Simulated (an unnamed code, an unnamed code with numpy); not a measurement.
# SiC (Moissanite 3C): band edges against volume, part 3 of 3

How do the gap and the masses of SiC (Moissanite 3C) follow its volume? The cell was relaxed beforehand at this level; its volume lies 0.1 % under that of the starting entry.

unnamed code; DFT r2SCAN, scalar-relativistic, plane waves, PAW; PAW set soft_1.

So far, gap on the ground-state mesh (eV): step 2 (tighter thresholds) 1.71; step 12 (band edges, V/V0 = 1.04) 1.74; step 14 (band edges, V/V0 = 0.94) 1.67; step 16 (band edges, V/V0 = 1.06) 1.75; step 18 (band edges, V/V0 = 0.91) 1.64.

## Step 19: Cell, V/V0 = 0.88

The cell differs from the one that the last finished run ended in (a 2.985 → 2.952 Å, b 2.985 → 2.952 Å, c 2.985 → 2.952 Å).

Contents of input.yaml:

```yaml
crystal:
  lattice:
    - [0.0, 2.0874599894, 2.0874599894]
    - [2.0874599894, 0.0, 2.0874599894]
    - [2.0874599894, 2.0874599894, 0.0]
  atoms:
    - { symbol: Si, position: [0.0, 0.0, 0.0] }
    - { symbol: C, position: [0.75, 0.75, 0.75] }
kpoints:
  mp_grid: { grid: [8, 8, 8] }
hamiltonian:
  xc: r2scan
  pseudopotentials: { kind: paw, paw: { folder: soft_1 } }
scf:
  occupations: { method: gaussian, width: 0.02 }
output:
  forces: true
  stress: true
  eigenvalues: true
```

The run is started by

```console
$ dft run input.yaml --threads 4 --pin off --max-ram 9216MiB --backend cpu --events-out ev --progress --plain --runs-dir out
```

Numbers of over 12 decimals in the logs are rounded to 6 here.

What it wrote:

```text
[...]
Crystal: 2 atoms, lattice volume = 18.192 Å³
Basis set: ecut = 500 eV, 459 PW (Γ), exchange–correlation on 96×96×96 points (64 copies of the dense FFT grid, shifted against one another)
Bands: 8, of which v1, the nominal top of the filled ones, is band 4 counted from 1 (3 counted from 0)
Symmetry: 24 space group operations
[...]
k-points: 29 of 512 (time reversal used)
[...]
Free energy (F): -891.069855 eV
[...]
Internal energy: -891.069855 eV  (E = F + TS)
E sigma→0 (E₀):  -891.069855 eV
Fermi energy:    11.864084 eV
[...]
--- Stress (GPa, compression-positive) ---
       37.140864       0.000000      -0.000000
       -0.000000      37.140864       0.000000
       -0.000000       0.000000      37.140864
  P = ⅓ Tr σ = 37.1409 GPa (371.409 kbar)
--- Band table (eV; the first three rows and the last of 29) ---
[...]
[key lines of the parts left out:]
SCF converged after 7 iterations
```

The job ended after 0.61 s (4 threads of Intel Xeon Platinum 8375C at 2.90GHz (Ice Lake), shared host; peak memory 0.38 GiB).

The pressure is 37.14 GPa.

The run ends at a pressure of 37.14 GPa.

## Step 20: Band edges, V/V0 = 0.88

input.yaml, the sections that differ from step 19:

```yaml
scf:
  occupations: { method: gaussian, width: 0.01 }
  n_extra_bands: 8
output:
  eigenvalues: true
  eigenstates:
    kpoints:
      - [0.0, 0.5, 0.5]
      - [0.0, 0.502657837, 0.502657837]
      - [0.002657837, 0.5, 0.502657837]
      - [0.002657837, 0.502657837, 0.5]
      - [0.001879374, 0.501879374, 0.503758749]
      - [-0.001879374, 0.501879374, 0.5]
      - [0.001879374, 0.503758749, 0.501879374]
      - [-0.001879374, 0.5, 0.501879374]
      [... 98 more points cut here ...]
checkpoint:
  read: start.run
  write: ck
  compress: false
  write_wavefunctions: false
  write_every: 100000
# crystal, kpoints, hamiltonian: as in step 19
```

What it wrote:

```text
[...]
Crystal: 2 atoms, lattice volume = 18.192 Å³
Basis set: ecut = 500 eV, 459 PW (Γ), exchange–correlation on 96×96×96 points (64 copies of the dense FFT grid, shifted against one another)
Bands: 12, of which v1, the nominal top of the filled ones, is band 4 counted from 1 (3 counted from 0)
Symmetry: 24 space group operations
[...]
k-points: 29 of 512 (time reversal used)
[...]
Fermi energy:    11.864150 eV
[...]
--- Band table (eV; the first three rows and the last of 29) ---
  k-point 0: bands = [-6.1924, 11.0577, 11.0577, 11.0577, 19.4699, 19.9217, 19.9217, 19.9217, ... 4 higher]
  k-point 1: bands = [-5.8438, 9.4680, 10.8442, 10.8442, 19.3724, 20.3168, 20.3168, 20.8611, ... 4 higher]
  k-point 2: bands = [-4.8227, 6.3428, 10.4104, 10.4104, 18.8367, 20.4240, 20.4240, 22.4595, ... 4 higher]
  k-point 28: bands = [-0.1764, 3.6361, 5.2611, 5.7371, 16.9866, 22.1869, 22.2879, 22.8062, ... 4 higher]
[key lines of the parts left out:]
SCF converged after 2 iterations
Free energy (F): -891.069855 eV
```

Wall time 0.98 s (4 threads); peak memory 0.36 GiB.

Principal masses from central differences at 0.008 and 0.03 1/Å; none where several bands meet, where no mass tensor could be fitted or where the gap at the point is too small for a parabola. Band extrema:

| band | point | k1 | k2 | k3 | valleys in the zone | degeneracy | E - E_VBM (eV) | direct gap there (eV) | m1 (m_e) | m2 (m_e) | m3 (m_e) | DOS mass of one valley (m_e) | conductivity mass (m_e) | non-parabolicity (1/eV) |
| --- | --- | --- | --- | --- | --- | --- | --- | --- | --- | --- | --- | --- | --- | --- |
| conduction | X | 0 | 0.5 | 0.5 | 3 | 1 | 1.613 | 5.202 | 0.221 | 0.221 | 0.604 | 0.309 | 0.28 | - |
| valence | Γ | 0 | 0 | 0 | 1 | 3 | 0 | 8.412 | - | - | - | - | - | - |

The gap is 1.613 eV, -98 meV against the first member of the series.

## Step 21: The series

This step: DFT r2SCAN, scalar-relativistic, plane waves, PAW; PAW set soft_1 (unnamed code with numpy post-processing).

Volume imposed; symmetry fixes shape and sites; hole masses are thermal values and scatter by a few per cent. Series, by row:

| V/V0 | strain of the first free axis | strain of the second free axis | pressure (GPa) | volume (Å³/atom) | gap (eV) | VBM | CBM | electron conductivity mass (m_e) | hole conductivity mass (m_e) |
| --- | --- | --- | --- | --- | --- | --- | --- | --- | --- |
| 0.88 | - | - | 37.14 | 9.096 | 1.613 | Γ | X | 0.28 | 0.489 |
| 0.91 | - | - | 25.72 | 9.406 | 1.641 | Γ | X | 0.28 | 0.498 |
| 0.94 | - | - | 15.86 | 9.716 | 1.666 | Γ | X | 0.282 | 0.507 |
| 0.96 | - | - | 10.05 | 9.923 | 1.682 | Γ | X | 0.284 | 0.514 |
| 0.98 | - | - | 4.78 | 10.13 | 1.697 | Γ | X | 0.286 | 0.521 |
| 1 | - | - | 0 | 10.34 | 1.71 | Γ | X | 0.288 | 0.527 |
| 1.02 | - | - | -4.34 | 10.54 | 1.724 | Γ | X | 0.29 | 0.531 |
| 1.04 | - | - | -8.27 | 10.75 | 1.736 | Γ | X | 0.292 | 0.537 |
| 1.06 | - | - | -11.83 | 10.96 | 1.747 | Γ | X | 0.294 | 0.543 |

## Step 22: Results

| Item | Value |
| --- | --- |
| V/V0 = 0.88 | gap 1.613 eV, electron conductivity mass 0.28 mₑ, pressure 37.1 GPa |
| V/V0 = 0.91 | gap 1.641 eV, electron conductivity mass 0.28 mₑ, pressure 25.7 GPa |
| V/V0 = 0.94 | gap 1.666 eV, electron conductivity mass 0.282 mₑ, pressure 15.9 GPa |
| V/V0 = 0.96 | gap 1.682 eV, electron conductivity mass 0.284 mₑ, pressure 10.1 GPa |
| V/V0 = 0.98 | gap 1.697 eV, electron conductivity mass 0.286 mₑ, pressure 4.8 GPa |
| V/V0 = 1 | gap 1.710 eV, electron conductivity mass 0.288 mₑ, pressure 0.0 GPa |
| V/V0 = 1.02 | gap 1.724 eV, electron conductivity mass 0.29 mₑ, pressure -4.3 GPa |
| V/V0 = 1.04 | gap 1.736 eV, electron conductivity mass 0.292 mₑ, pressure -8.3 GPa |
| V/V0 = 1.06 | gap 1.747 eV, electron conductivity mass 0.294 mₑ, pressure -11.8 GPa |

In words: A parabola through the 5 volumes nearest rest with the conduction minimum at X gives dE_g/dlnV = 0.67 eV at V/V0 = 1, and the pressures give a bulk modulus of 228 GPa there, so the gap moves by -3 meV/GPa. The structure type is kept, and no dislocations or phase changes relieve the strain. Masses in the series are curvatures where the edge is a single band and thermal averages where it is degenerate or crowded, so they are not all alike in kind. Semilocal functionals usually give gaps that are too small, and light masses that are too light along with them. Without spin–orbit coupling the valence top is threefold; the coupling would split off one band and change the heavy-hole masses. The PAW files were made for PBE, whichever functional acts on the valence electrons.

[Launcher and loader lines and one remark on files are left out of these logs.]

[Logs are printed without paths, hosts, clocks, repeated set-up lines and the standing remarks that a program may print on its own settings, such as how far it seeks lower states.]

[Hosts, paths, dates, database ids (printed as entryN), source tags and the programs' standing remarks are cut or masked in the printed files.]
